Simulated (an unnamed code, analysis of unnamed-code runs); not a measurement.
# monolayer YCl3 with V_Y-V_Cl, part 2 of 2

We look for the structure, spin, formation energy and gap states of neutral V_Y-V_Cl in monolayer YCl3. Model: a cell of 32 host atoms with 1 Y and 1 Cl taken out.

unnamed code; plane-wave PAW DFT, PBE; supercells relaxed in a periodic cell with vacuum, the primitive cell and the final single points with the Coulomb interaction cut along the normal.

So far. Step 4 (Band edges against the vacuum level): The band edges were searched for over the zone, on the density of this mesh. The valence top lies 8.39 eV and the conduction bottom 3.27 eV below the vacuum level: a gap of 5.12 eV. Step 5 (Relaxing the neutral defect): With the common shift of the atoms taken out, the largest displacement is 2.33 Å, and the sheet with its defect is 0.67 Å thicker than the perfect one.

## 6. Energies and states on the vacuum scale

Single points with the cut-off give energies without the images along the normal, and levels against the vacuum; the images in the plane remain.

The cell differs from the one that the last finished run ended in (c 17.000 → 33.000 Å).

The input, q0.point.pbe/input.yaml:

```yaml
crystal:
  lattice:
    - [13.958513, -0.01678415, 0.0]
    - [-6.95366987, 12.10317488, 0.0]
    - [0.0, 0.0, 33.0]
  atoms:
    - { symbol: "Y", position: [0.33422107, 0.01551684, 0.48929292] }
    - { symbol: "Y", position: [0.01820893, 0.34639898, 0.49710229] }
    - { symbol: Cl, position: [-0.01370007, -0.01644172, 0.5432031] }
    - { symbol: Cl, position: [0.18921035, 0.3731498, 0.54635906] }
    - { symbol: Cl, position: [0.45562015, 0.38443987, 0.51671278] }
    - { symbol: Cl, position: [0.00035799, 0.17401878, 0.45336035] }
    - { symbol: Cl, position: [0.1631761, -0.02463522, 0.44560904] }
    - { symbol: "Y", position: [0.35187387, 0.52692301, 0.50510876] }
    - { symbol: "Y", position: [0.00181404, 0.83126347, 0.49671213] }
    - { symbol: Cl, position: [0.01439123, 0.50056479, 0.53833287] }
    - { symbol: Cl, position: [0.18917228, 0.89912694, 0.54281755] }
    - { symbol: Cl, position: [0.35967374, 0.69552384, 0.54086483] }
    - { symbol: Cl, position: [0.37674209, 0.88738933, 0.44415381] }
    - { symbol: Cl, position: [0.01369514, 0.67866795, 0.45736392] }
    - { symbol: Cl, position: [0.20042898, 0.47221458, 0.45029729] }
    - { symbol: "Y", position: [0.84918185, 0.01282008, 0.49759384] }
    - { symbol: Cl, position: [0.48896084, 0.01132656, 0.53468306] }
    - { symbol: Cl, position: [0.70077242, 0.35230779, 0.54349436] }
    - { symbol: Cl, position: [0.87510422, 0.18103548, 0.54283447] }
    - { symbol: Cl, position: [0.88049808, 0.36455003, 0.44937395] }
    - { symbol: Cl, position: [0.40804339, 0.22438622, 0.47313447] }
    - { symbol: Cl, position: [0.68459875, -0.00468694, 0.44951077] }
    - { symbol: "Y", position: [0.83461439, 0.49775303, 0.49683739] }
    - { symbol: "Y", position: [0.51547712, 0.86097252, 0.49410456] }
    - { symbol: Cl, position: [0.50775459, 0.52993919, 0.5554387] }
    - { symbol: Cl, position: [0.67138897, 0.8783396, 0.54323467] }
    - { symbol: Cl, position: [0.87135868, 0.67321624, 0.54510379] }
    - { symbol: Cl, position: [0.85649396, 0.85695715, 0.45370119] }
    - { symbol: Cl, position: [0.49508474, 0.68189123, 0.45599483] }
    - { symbol: Cl, position: [0.70722042, 0.51678083, 0.4490832] }
  periodic: [true, true, false]
basis:
  ecutwfc: 420
  xc_grid: 2
hamiltonian:
  xc: pbe
kpoints:
  mp_grid: { grid: [1, 1, 1] }
scf:
  occupations: { method: fermi_dirac, width: 0.01 }
  max_iter: 60
output:
  forces: true
  eigenvalues: true
  eigenstates: { localisation: true }
  populations: true
  band_densities: [{ bands: [v1, v1] }, { bands: [c1, c1] }]
  dos: { e_range: [-4, 4], de: 0.05, method: smearing }
  write_density: true
  write_potential: true
  volumetric_format: npy
checkpoint:
  write: "../q0.point.pbe.run"
  compress: false
  write_wavefunctions: false
  write_every: 100000
```

Launch:

```bash
dft run input.yaml --threads 4 --pin off --max-ram 9420MiB --backend cpu --events-out ev --progress --plain --runs-dir out
```

The job ended after 29 s (4 threads of Arm Neoverse V2, shared host; peak memory 3.6 GiB).

With the cut-off the largest force on the relaxed structure is 0.016 eV/Å, so the structure stays at rest.

From eigenstates.tsv, first k-point; energies on the run's zero. The participation number counts the atoms that a state is spread over, of 30; bands count from 0.

```tsv
spin	band	energy (eV)	occupation	participation	largest share on	share
both	113	-7.635	2.00	3.5	Cl18	0.40
both	114	-7.585	2.00	4.0	Cl30	0.38
both	115	-7.299	2.00	2.8	Cl18	0.46
both	116	-7.150	2.00	2.0	Cl18	0.67
both	117	-7.102	2.00	2.0	Cl30	0.67
both	118	-6.822	2.00	2.3	Cl30	0.51
both	119	-5.834	0.00	3.0	Cl5	0.41
both	120	-3.639	0.00	5.6	Y8	0.33
both	121	-3.506	0.00	4.8	Y8	0.40
both	122	-3.408	0.00	6.1	Y1	0.35
both	123	-3.321	0.00	8.4	Y8	0.22
```

Under PBE at the zone centre alone, the highest filled state is spread over 2 of 30 atoms, and the lowest empty one, 0.99 eV above it, is spread over 3 of 30 atoms.

Löwdin populations of the atoms near the centre, and their excess over far atoms of the same element, which can also hold differences between inequivalent host sites (the log counts sites from 0):

```tsv
atom	distance from the centre (Å)	electrons	excess
Cl5	1.51	6.883	-0.422
Cl21	1.72	7.225	-0.080
Cl18	3.25	7.420	0.114
Y1	3.29	9.890	-0.084
Cl25	3.43	7.008	-0.297
Cl17	4.01	7.297	-0.009
Cl30	4.29	7.414	0.109
Y8	4.38	9.921	-0.053
```

Smooth density of the highest filled band in the cb plane at fractional x = 0.445, through the centre, with atoms of Cl within 0.45 Å of it.

Ten steps, logarithmic in the rise over the least value, from '0' (0.00 × 1e-3 Å⁻³) to '9' (3.75 × 1e-3 Å⁻³), each cell a mean:
```
00000000000000000000000111000000000000000000
00000000000000010000001111000000000000000000
00000000000000000000000000000000000000000000
00000000000000000000000000000000000000000000
00000000000000000000000000000000000000000000
00000000000000000000000000000000000000000000
00000000000000000000000000000000000000000000
00000000000000000000000000000000000000000000
00000000000000000000000000000000000000000000
00000000000000000000000000000000000000000000
00000000000000000000000000000000000000000000
00000000000000000012220000110000000000000000
00000000000000000024553000000000000000000000
00000000000000000147995332100000000000000000
00000000000000100147988975200000000000000000
00000000000000000024469974200000000000000000
00000000000000001110146542000000000000000000
00000000000000013210001000000000000000000000
00000000000000011111000111000000000000000000
00000000000000000011000110000000000000000000
00000000000000000000000000000000000000000000
00000000000000000000000000000000000000000000
00000000000000000000000000000000000000000000
00000000000000000000011100000000000000000000
```
Columns run along c (16.0 Å, from fractional 0.28 to 0.76 of the cell), rows up along b (14.0 Å). Atoms in or near the plane, at fractional coordinates: Cl at (0.52, 0.38), Cl at (0.47, 0.22).

Smooth density of the lowest empty band in the cb plane at fractional x = 0.445, through the centre, with atoms of Cl within 0.45 Å of it.

Values in Å⁻³, 13 rows by 16 columns, each cell a mean:
```
0.00 0.00 0.00 0.00 0.00 0.00 0.00 0.00 0.00 0.00 0.00 0.00 0.00 0.00 0.00 0.00
0.00 0.00 0.00 0.00 0.00 0.00 0.00 0.00 0.00 0.00 0.00 0.00 0.00 0.00 0.00 0.00
0.00 0.00 0.00 0.00 0.00 0.00 0.00 0.00 0.00 0.00 0.00 0.00 0.00 0.00 0.00 0.00
0.00 0.00 0.00 0.00 0.00 0.00 0.00 0.00 0.00 0.00 0.00 0.00 0.00 0.00 0.00 0.00
0.00 0.00 0.00 0.00 0.00 0.00 0.00 0.00 0.00 0.00 0.00 0.00 0.00 0.00 0.00 0.00
0.00 0.00 0.00 0.00 0.00 0.00 0.00 0.00 0.00 0.01 0.01 0.00 0.00 0.00 0.00 0.00
0.00 0.00 0.00 0.00 0.00 0.00 0.00 0.01 0.04 0.04 0.00 0.00 0.00 0.00 0.00 0.00
0.00 0.00 0.00 0.00 0.00 0.00 0.01 0.08 0.22 0.01 0.00 0.00 0.00 0.00 0.00 0.00
0.00 0.00 0.00 0.00 0.00 0.00 0.02 0.33 0.05 0.00 0.00 0.00 0.00 0.00 0.00 0.00
0.00 0.00 0.00 0.00 0.00 0.00 0.07 0.03 0.00 0.00 0.00 0.00 0.00 0.00 0.00 0.00
0.00 0.00 0.00 0.00 0.00 0.02 0.02 0.01 0.00 0.00 0.00 0.00 0.00 0.00 0.00 0.00
0.00 0.00 0.00 0.00 0.00 0.01 0.01 0.00 0.00 0.00 0.00 0.00 0.00 0.00 0.00 0.00
0.00 0.00 0.00 0.00 0.00 0.00 0.00 0.00 0.00 0.00 0.00 0.00 0.00 0.00 0.00 0.00
```
Columns run along c (16.0 Å, from fractional 0.28 to 0.76 of the cell), rows up along b (14.0 Å). Atoms in or near the plane, at fractional coordinates: Cl at (0.52, 0.38), Cl at (0.47, 0.22).

Electrostatic potential energy in the cb plane at fractional x = 0.445, through the centre, with atoms of Cl within 0.45 Å of it. With pseudopotentials it is smooth inside the atoms' cores, unlike the true potential.

Values in eV, 13 rows by 16 columns, each cell a mean:
```
  0   0   0   0  -2 -10  -5  -7 -17  -5   0   0   0   0   0   0
  0   0   0   0  -2  -9 -11 -14  -5  -1   0   0   0   0   0   0
  0   0   0   0  -1  -4 -14 -18  -7  -2  -1   0   0   0   0   0
  0   0   0   0  -1  -6  -8  -6  -6  -3  -1   0   0   0   0   0
  0   0   0   0  -1 -15 -15  -7  -5  -2  -1   0   0   0   0   0
  0   0   0   0  -1  -3  -7 -14  -9  -5  -1  -1   0   0   0   0
  0   0   0   0  -1  -2  -4  -8 -11 -15  -2   0   0   0   0   0
  0   0   0   0   0  -1  -3 -17 -17  -4  -1   0   0   0   0   0
  0   0   0   0   0  -1  -5 -17 -14  -2   0   0   0   0   0   0
  0   0   0   0   0  -6 -21  -8  -2  -1   0   0   0   0   0   0
  0   0   0   0  -1  -4 -13  -5  -2  -1   0   0   0   0   0   0
  0   0   0   0  -1  -3  -7  -7  -3  -1   0   0   0   0   0   0
  0   0   0   0  -1  -3  -7  -8 -16  -5   0   0   0   0   0   0
```
Columns run along c (16.0 Å, from fractional 0.28 to 0.76 of the cell; values clipped at the 3rd and 97th percentile), rows up along b (14.0 Å). Atoms in or near the plane, at fractional coordinates: Cl at (0.52, 0.38), Cl at (0.47, 0.22).

Formation energy from total energies, with Y (hcp) and Cl (Cl2 molecule) as references:

```tsv
total moment (μB)	formation energy (eV)
0	11.48
2	11.75
```

At the limits that the elements set: 2.07 eV (Cl-rich) and 8.34 eV (Y-rich); other compounds of these elements are not counted.

## 7. What came out

| Property | Result |
| --- | --- |
| valence top of the perfect sheet below vacuum | 8.39 eV |
| gap of the perfect sheet (PBE) | 5.12 eV |
| largest displacement, common shift taken out | 2.33 Å |
| atoms nearest to the centre | Cl 1.51, Cl 1.72, Cl 3.25, Y 3.29, Cl 3.43, Cl 4.01 Å |
| formation energy, elements as references (PBE) | 11.48 eV |
| moment of the lowest state among those obtained | 0 μB |

In words: Under PBE the neutral defect costs 11.48 eV against the perfect sheet and the elements' reference phases, lowest with the moment held at 0 μB; the state with 2 μB lies 0.27 eV higher. The two ended in unlike structures (atoms up to 1.8 Å apart), and neither moment was tried on the other's structure, so this difference is not that of the spin alone. What this leaves open: the images lie 14.0 Å apart in the plane; semilocal functionals make the gap too small and spread bound carriers; Kohn–Sham levels are not transition levels, and excitons, strong in sheets, are left out; the binding of the gas molecule that sets a chemical potential is uncorrected; a free-standing sheet, no substrate.

[Logs are printed without paths, hosts, clocks, repeated set-up lines and the standing remarks that a program may print on its own settings, such as how far it seeks lower states.]

[Hosts, paths, dates, database ids (printed as entryN), source tags and the programs' standing remarks are cut or masked in the printed files.]

[Maps of the electrostatic potential energy from the unnamed code leave out the sawtooth potential of an applied field or a dipole correction, so their vacuum need not be flat.]
